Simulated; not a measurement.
## Optical spectrum of MnS (model structure), level by level

Aim: to see which settings the spectrum of MnS (model structure) depends on, and what each costs. The cell was made here by substitution or stacking, whether or not such a phase is known.

Program: an electronic-structure code. Level of theory: DFT, PBE+U, plane-wave PAW, default files, scalar-relativistic, independent-particle optical response without local fields. Results are calculated unless marked as measured.

In doubt: warnings of the run leave room for a lower electronic state, so energies may not be the lowest and differences between runs may mislead.

**1. The structure**

The cell holds 4 atoms: 2 Mn and 2 S. Its edges and angles: a = 3.425 Å, b = 3.425 Å, c = 29.713 Å, α = 90.0°, β = 90.0°, γ = 90.0°. All Se replaced by S in a single layer of MnSe. Vacuum lies along c. The height across the vacuum is the one that the program set for its solve, not the one typed.

**2. Relaxation**

Spectra hang on bond lengths, so the cell is first brought to its minimum.

This step: DFT, PBE+U, plane-wave PAW, default files, scalar-relativistic, relaxation.

The input, input.yaml:

```yaml
crystal:
  lattice:
    - [3.42495154, 0.0, 0.0]
    - [0.0, 3.42495154, 0.0]
    - [0.0, 0.0, 19.11921781]
  atoms:
    - { symbol: Mn, position: [0.0, 0.5, 0.5], spin: 4.0 }
    - { symbol: Mn, position: [0.5, 0.0, 0.5], spin: 4.0 }
    - { symbol: S, position: [0.0, 0.0, 0.42267903] }
    - { symbol: S, position: [0.5, 0.5, 0.57732097] }
  periodic: [true, true, false]
magnetization:
  spin_polarized: true
kpoints:
  mp_grid: { grid: [8, 8, 1] }
scf:
  occupations: { method: fermi_dirac, width: 0.05 }
hamiltonian:
  xc: pbe
  pseudopotentials: { kind: paw }
  hubbard: [{ species: Mn, l: d, u_eff: 3.9 }]
output:
  forces: true
  stress: true
relax:
  f_tol: 0.02
  max_steps: 50
  cell: {}
```

Started as:

```console
dft run input.yaml --threads 4 --pin off --max-ram 8192MiB --backend cpu --events-out ev --progress --plain --runs-dir out
```

Numbers of over 12 decimals in the logs are rounded to 6 here.

Log:

```text
[...]
cell:  # Å, volume = 595.0566 Å³
    - [4.475112, 0, 0.0]
    - [0, 4.475112, 0.0]
    - [0.0, 0.0, 29.713266]
  atoms:
    - { symbol: Mn, position: [0, 0.5, 0.321729] }
    - { symbol: Mn, position: [0.5, 0, 0.321729] }
    - { symbol: S, position: [0, 0, 0.282834] }
    - { symbol: S, position: [0.5, 0.5, 0.360623] }
[key lines of the parts left out:]
SCF converged after 6 iterations
Magnetization: 10.0000 μB (26.0000 up, 16.0000 down)
Free energy (F): -9601.605268 eV
Fermi energy:    -4.815841 eV
P = ½ c Tr σ = 0.0280 N/m
```

It took 83 s on 4 threads of Intel Xeon Platinum 8488C (Sapphire Rapids), shared host; peak memory 1.3 GiB; 5.1 min of CPU time.

With the open boundary the program solves in a cell lengthened to 29.7 Å along the normal; volumes below are of that cell.

Step by step:

```csv
step,energy less that of the first step (eV),largest force component (eV/Å),volume (Å³)
1,0.0000,2.5264,348.55
2,-1.6500,1.8742,383.58
3,-3.0084,0.1582,420.03
4,-3.7291,0.0728,458.55
5,-4.0882,0.1156,497.37
6,-4.1474,0.0646,521.90
7,-4.1481,0.0177,520.79
8*,-4.3940,0.0305,520.79
9,-4.5108,0.0099,546.67
10,-4.5810,0.0557,584.87
11,-4.5837,0.0295,593.57
12,-4.5839,0.0056,595.06
13*,-4.5875,0.0051,595.06
13*,-4.5875,0.0051,595.06
```

Relaxation steps marked * repeat the geometry before them on a plane-wave basis chosen anew for their cell, so energy and pressure can jump there.

Forces are held to the 16 operations that the run works with; a distortion that breaks them can't arise in this run.

```
cell as run  before  after   change
      a (Å)   3.425  4.475  +30.7 %
      b (Å)   3.425  4.475  +30.7 %
```

The atoms that moved most (Å, along periodic axes as changes of fractional coordinates times the final cell, across vacuum about the mean position):

```
atom     dx     dy      dz  length
  S3  0.000  0.000   0.323   0.323
  S4  0.000  0.000  -0.323   0.323
```

Final coordinates:

```xyz
4
Lattice="4.4751 0.0000 0.0000 0.0000 4.4751 0.0000 0.0000 0.0000 29.7133" Properties=species:S:1:pos:R:3
Mn    0.0000    2.2376    9.5596
Mn    2.2376    0.0000    9.5596
S     0.0000    0.0000    8.4039
S     2.2376    2.2376   10.7153
```

The relaxation ends with a largest force component of 0.0051 eV/Å.

**3. Spectrum**

The spectrum is a sum over vertical transitions between filled and empty bands at the fixed density, so many empty bands are needed.

This step: DFT, PBE+U, plane-wave PAW, default files, scalar-relativistic, independent-particle optical response without local fields.

The input, input.yaml:

```yaml
crystal:
  lattice:
    - [4.4751122579, 0.0, 0.0]
    - [0.0, 4.4751122579, 0.0]
    - [0.0, 0.0, 17.31]
  atoms:
    - { symbol: Mn, position: [0.0, 0.5, 0.5], spin: 4.0 }
    - { symbol: Mn, position: [0.5, 0.0, 0.5], spin: 4.0 }
    - { symbol: S, position: [0.0, 0.0, 0.4332357867] }
    - { symbol: S, position: [0.5, 0.5, 0.5667642133] }
magnetization:
  spin_polarized: true
kpoints:
  mp_grid: { grid: [6, 6, 1] }
scf:
  occupations: { method: gaussian, width: 0.02 }
hamiltonian:
  xc: pbe
  pseudopotentials: { kind: paw }
  hubbard: [{ species: Mn, l: d, u_eff: 3.9 }]
output:
  optics:
    e_range: [0, 12]
    de: 0.05
    sigma: 0.15
    nscf_kmesh: { grid: [12, 12, 1] }
    bands: { spectra_wanted_up_to: 12 }
```

Log:

```text
[...]
Crystal: 4 atoms, lattice volume = 346.661 Å³
Basis set: ecut = 420 eV, 6833 PW (Γ)
Bands: 30, of which v1, the nominal top of the filled ones, is band 21 counted from 1 (20 counted from 0)
[...]
k-points: 10 of 36
[...]
SCF 1 converged in 15 iterations: F = -9601.605176 eV  dr2 = 2.07e-12
[...]
SCF converged after 15 iterations
Magnetization: 10.0000 μB (26.0000 up, 16.0000 down)
[...]
Free energy (F): -9601.605176 eV
[...]
Fermi energy:    -1.662908 eV
[...]
(head of the table of spectra)
# eps_inf(xx yy zz) = 2.320589 2.320589 1.887813
# eps_inf_bands = all
# eps_inf_summed_bands(xx yy zz) = 2.295315 2.295315 1.861136
# eps_inf_completed(xx yy zz) = 2.320589 2.320589 1.887813
# k_sum = mesh_cells
# eps2_relative_error = 0.0005
# eps_inf_relative_error = 0.0041
# f_sum_n_eff(xx yy zz) = 20.463549 20.463549 20.191132 of n_electrons = 42.000000
# f_sum_n_eff_momentum_only(xx yy zz) = 18.066663 18.066663 17.791106
# n_bands = 72
# n_bands_set_by = photon_energy
# valid_up_to_ev = 16.607399
# evaluated_top_ev = 100.650000
# all_electron_strengths = true
# band_completion = completed
# lanczos_steps = 9
# wanted_up_to_ev = 12.000000
# change_inside_cells = 0.0004 (estimated)
```

It took 53 s on 4 threads; peak memory 2.1 GiB; 3.4 min of CPU time.

Read-outs, printed or worked out from the files:

| Property | Result |
| --- | --- |
| magnetization | 10.00 μB |
| absolute magnetization | 10.00 μB |
| site moments | 4.423, 4.423, 0.07893, 0.07893 μB |
| static polarisability along x | 1.819 Å |
| onset (0.5 % absorbance, or the direct gap if higher) | 2.662 eV |
| strongest absorbance peak | 7.420 eV |
| peak absorbance | 13.05 % |
| least direct gap on the mesh | 2.442 eV |
| bands summed | 72 |
| spectra valid up to | 16.61 eV |
| program's estimate of the k-sum error in Im epsilon | 0.05 % |
| electrons in the f-sum | 20.46 |

The absorbance of the free sheet, E ∥ x or y has structure finer than the step of the table below, so its rows give means over 0.5 eV, whole bins alone (the curve runs from 0 to 12 eV). Peaks (eV: height): 4.70: 9.01, 6.10: 12.1, 7.40: 13.0.

The absorbance of the free sheet, E ∥ x or y by photon energy; means over each step:

```
photon energy (eV)  absorbance of the free sheet, E ∥ x or y (%)
               2.0                                             0
               2.5                                         0.201
               3.0                                          1.07
               3.5                                          1.88
               4.0                                          5.50
               4.5                                          7.60
               5.0                                          7.93
               5.5                                          7.48
               6.0                                          11.0
               6.5                                          8.85
               7.0                                          10.2
               7.5                                          12.3
               8.0                                          10.4
               8.5                                          7.62
               9.0                                          6.49
               9.5                                          6.14
              10.0                                          5.93
              10.5                                          5.02
              11.0                                          3.39
              11.5                                          3.62
```

**4. Line width, 0.3 eV**

Only the lines' width or shape changes, not the transitions.

Edit input.yaml of step 3 so:

```diff
@@ -24,3 +24,3 @@
     de: 0.05
-    sigma: 0.15
+    sigma: 0.3
     nscf_kmesh: { grid: [12, 12, 1] }
```

Log:

```text
[...]
Crystal: 4 atoms, lattice volume = 346.661 Å³
Basis set: ecut = 420 eV, 6833 PW (Γ)
Bands: 30, of which v1, the nominal top of the filled ones, is band 21 counted from 1 (20 counted from 0)
[...]
k-points: 10 of 36
[...]
SCF 1 converged in 15 iterations: F = -9601.605176 eV  dr2 = 2.07e-12
[...]
SCF converged after 15 iterations
Magnetization: 10.0000 μB (26.0000 up, 16.0000 down)
[...]
Free energy (F): -9601.605176 eV
[...]
Fermi energy:    -1.662908 eV
[...]
(head of the table of spectra)
# eps_inf(xx yy zz) = 2.322198 2.322198 1.888585
# eps_inf_bands = all
# eps_inf_summed_bands(xx yy zz) = 2.297942 2.297942 1.863082
# eps_inf_completed(xx yy zz) = 2.322198 2.322198 1.888585
# k_sum = mesh_cells
# eps2_relative_error = 0.0053
# eps_inf_relative_error = 0.0040
# f_sum_n_eff(xx yy zz) = 20.604100 20.604100 20.350770 of n_electrons = 42.000000
# f_sum_n_eff_momentum_only(xx yy zz) = 18.217822 18.217822 17.956328
# n_bands = 75
# n_bands_set_by = photon_energy
# valid_up_to_ev = 16.622078
# evaluated_top_ev = 102.550000
# all_electron_strengths = true
# band_completion = completed
# lanczos_steps = 9
# wanted_up_to_ev = 12.000000
# change_inside_cells = 0.0004 (estimated)
```

It took 53 s on 4 threads; peak memory 2.1 GiB; 3.4 min of CPU time.

Read-outs, printed or worked out from the files:

```
static polarisability along x                         : 1.821 Å
onset (0.5 % absorbance, or the direct gap if higher) : 2.659 eV
strongest absorbance peak                             : 7.443 eV
peak absorbance                                       : 12.20 %
bands summed                                          : 75
spectra valid up to                                   : 16.62 eV
program's estimate of the k-sum error in Im epsilon   : 0.53 %
electrons in the f-sum                                : 20.60
```

The runs together. Absorbance of the free sheet against photon energy; read off at these points:

```
photon energy (eV)  base run (%)  line width, 0.3 eV (%)
             2.000             0                  7.1e-4
             2.250        3.5e-5                  0.0230
             2.500        0.0563                   0.215
             2.750         0.832                   0.681
             3.000          1.06                    1.05
             3.250          1.27                    1.35
             3.500          1.78                    2.00
             3.750          3.20                    3.63
             4.000          6.23                    5.43
             4.250          5.85                    6.30
             4.500          7.62                    7.50
             4.700          9.01                    8.22
             4.750          8.94                    8.27
             5.000          7.85                    7.92
             5.250          7.12                    7.39
             5.500          7.27                    7.60
             5.750          8.85                    9.08
             6.000          11.5                    10.8
             6.100          12.1                    11.0
             6.250          11.1                    10.5
             6.500          7.88                    9.04
             6.750          9.36                    9.17
             7.000          9.81                    10.2
             7.250          12.0                    11.7
             7.400          13.0                    12.2
             7.450          13.0                    12.2
             7.500          12.8                    12.2
             7.750          11.2                    11.3
             8.000          10.4                    10.4
             8.250          9.55                    9.27
             8.500          7.28                    7.73
             8.750          6.77                    6.92
             9.000          6.70                    6.51
             9.250          5.73                    6.06
             9.500          6.21                    6.17
             9.750          6.62                    6.41
             9.850          6.67                    6.31
            10.000          5.95                    5.97
            10.250          5.27                    5.45
            10.500          5.38                    4.98
            10.750          3.74                    4.01
            11.000          3.17                    3.45
            11.250          3.63                    3.49
            11.500          3.52                    3.58
            11.750          3.73                    3.55
            12.000          3.20                    3.25
```

The static polarisability stays at 1.82 Å, the least direct gap stays at 2.44 eV, the onset stays at 2.66 eV and the strongest peak goes from 7.42 to 7.44 eV, at about the same cost.

**5. Open boundary along the normal**

Images of the sheet along the normal can still act on each other, so their distance or their coupling is changed.

Edit input.yaml of step 4 so:

```diff
@@ -10,2 +10,3 @@
     - { symbol: S, position: [0.5, 0.5, 0.5667642133] }
+  periodic: [true, true, false]
 magnetization:
@@ -24,3 +25,3 @@
     de: 0.05
-    sigma: 0.3
+    sigma: 0.15
     nscf_kmesh: { grid: [12, 12, 1] }
```

Log:

```text
[...]
Crystal: 4 atoms, lattice volume = 569.212 Å³
Basis set: ecut = 420 eV, 11199 PW (Γ)
Bands: 30, of which v1, the nominal top of the filled ones, is band 21 counted from 1 (20 counted from 0)
[...]
k-points: 10 of 36
[...]
SCF 1 converged in 15 iterations: F = -9601.605260 eV  dr2 = 8.12e-12
[...]
SCF converged after 15 iterations
Magnetization: 10.0000 μB (26.0000 up, 16.0000 down)
[...]
Free energy (F): -9601.605260 eV
[...]
Fermi energy:    -4.849401 eV
[...]
(head of the table of spectra)
# eps_inf(xx yy zz) = 1.804260 1.804260 1.540685
# eps_inf_bands = all
# eps_inf_summed_bands(xx yy zz) = 1.788947 1.788947 1.524551
# eps_inf_completed(xx yy zz) = 1.804260 1.804260 1.540685
# k_sum = mesh_cells
# eps2_relative_error = 0.0004
# eps_inf_relative_error = 0.0043
# f_sum_n_eff(xx yy zz) = 20.480312 20.480312 20.218252 of n_electrons = 42.000000
# f_sum_n_eff_momentum_only(xx yy zz) = 18.089516 18.089516 17.808796
# n_bands = 87
# n_bands_set_by = photon_energy
# valid_up_to_ev = 16.901518
# evaluated_top_ev = 101.000000
# all_electron_strengths = true
# band_completion = completed
# lanczos_steps = 8
# wanted_up_to_ev = 12.000000
# change_inside_cells = 0.0002 (estimated)
```

It took 1.7 min on 4 threads; peak memory 3 GiB; 6.4 min of CPU time.

This step gave:

| Property | Result |
| --- | --- |
| static polarisability along x | 1.819 Å |
| onset (0.5 % absorbance, or the direct gap if higher) | 2.662 eV |
| strongest absorbance peak | 7.419 eV |
| peak absorbance | 12.83 % |
| least direct gap on the mesh | 2.443 eV |
| bands summed | 87 |
| spectra valid up to | 16.90 eV |
| program's estimate of the k-sum error in Im epsilon | 0.04 % |
| electrons in the f-sum | 20.48 |

The runs together. The absorbance of the free sheet by photon energy; read off at these points:

```csv
photon energy (eV),base run (%),open boundary along the normal (%)
2.250,3.5e-5,3.5e-5
2.500,0.0563,0.0561
2.750,0.832,0.831
3.000,1.06,1.06
3.250,1.27,1.27
3.500,1.78,1.78
3.750,3.20,3.20
4.000,6.23,6.23
4.250,5.85,5.85
4.500,7.62,7.62
4.700,9.01,9.01
4.750,8.94,8.94
5.000,7.85,7.85
5.250,7.12,7.12
5.500,7.27,7.28
5.750,8.85,8.78
6.000,11.5,11.6
6.100,12.1,12.1
6.250,11.1,11.0
6.500,7.88,8.21
6.750,9.36,9.00
7.000,9.81,10.0
7.250,12.0,11.9
7.400,13.0,12.8
7.500,12.8,12.6
7.750,11.2,11.5
8.000,10.4,10.8
8.250,9.55,8.93
8.500,7.28,7.44
8.750,6.77,7.06
9.000,6.70,6.39
9.250,5.73,5.49
9.500,6.21,6.27
9.750,6.62,7.20
9.850,6.67,7.10
10.000,5.95,5.91
10.250,5.27,4.79
10.500,5.38,5.21
10.750,3.74,3.97
11.000,3.17,3.43
11.250,3.63,3.79
11.500,3.52,3.36
11.750,3.73,3.34
12.000,3.20,3.21
```

The static polarisability stays at 1.82 Å, the least direct gap stays at 2.44 eV, the onset stays at 2.66 eV and the strongest peak stays at 7.42 eV, at 2.0 times the base run's time.

**6. One more variant**

In this try the input is made faulty on purpose, to show what that does.

Edit input.yaml of step 5 so:

```diff
@@ -10,3 +10,2 @@
     - { symbol: S, position: [0.5, 0.5, 0.5667642133] }
-  periodic: [true, true, false]
 magnetization:
@@ -17,4 +16,5 @@
   occupations: { method: gaussian, width: 0.02 }
+  max_iter: 75
 hamiltonian:
-  xc: pbe
+  xc: gga
   pseudopotentials: { kind: paw }
```

Log:

```text
Error: YAML parse error: error: line 19 column 7: hamiltonian.xc: unknown variant `gga`, expected one of `lda`, `lda-pw`, `pw92`, `pbe`, `pbesol`, `rpbe`, `revpbe`, `blyp`, `pbe0`, `revpbe0`, `b3lyp`, `b3lyp5`, `hse06`, `wpbeh`, `hiss`, `lc_wpbe`, `cam_b3lyp`, `hf`, `r2scan`, `r2scanh`, `r2scan0`, `r2scan50`
  --> <input>:19:7
   |
17 |   max_iter: 75
18 | hamiltonian:
19 |   xc: gga
   |       ^ hamiltonian.xc: unknown variant `gga`, expected one of `lda`, `lda-pw`, `pw92`, `pbe`, `pbesol`, `rpbe`, `revpbe`, `blyp`, `pbe0`, `revpbe0`, `b3lyp`, `b3lyp5`, `hse06`, `wpbeh`, `hiss`, `lc_wpbe`, `cam_b3lyp`, `hf`, `r2scan`, `r2scanh`, `r2scan0`, `r2scan50`
20 |   pseudopotentials: { kind: paw }
21 |   hubbard: [{ species: Mn, l: d, u_eff: 3.9 }]
   |
```

The job ended after 0.02 s (4 threads; peak memory 0.031 GiB).

The run ended with an error.

The program's message: “Error: YAML parse error: error: line 19 column 7: hamiltonian.xc: unknown variant `gga`, expected one of `lda`, `lda-pw`, `pw92`, `pbe`, `pbesol`, `rpbe`, `revpbe`, `blyp`, `pbe0`, `revpbe0`, `b3lyp`, …”

The change that led to it: hamiltonian.xc = "gga".

The base run's input doesn't have this fault.

(Part 1 of 2 ends here.)

[Logs are printed without paths, hosts, clocks, repeated set-up lines and the standing remarks that a program may print on its own settings, such as how far it seeks lower states.]

[Hosts, paths, dates, database ids (printed as entryN), source tags and the programs' standing remarks are cut or masked in the printed files.]
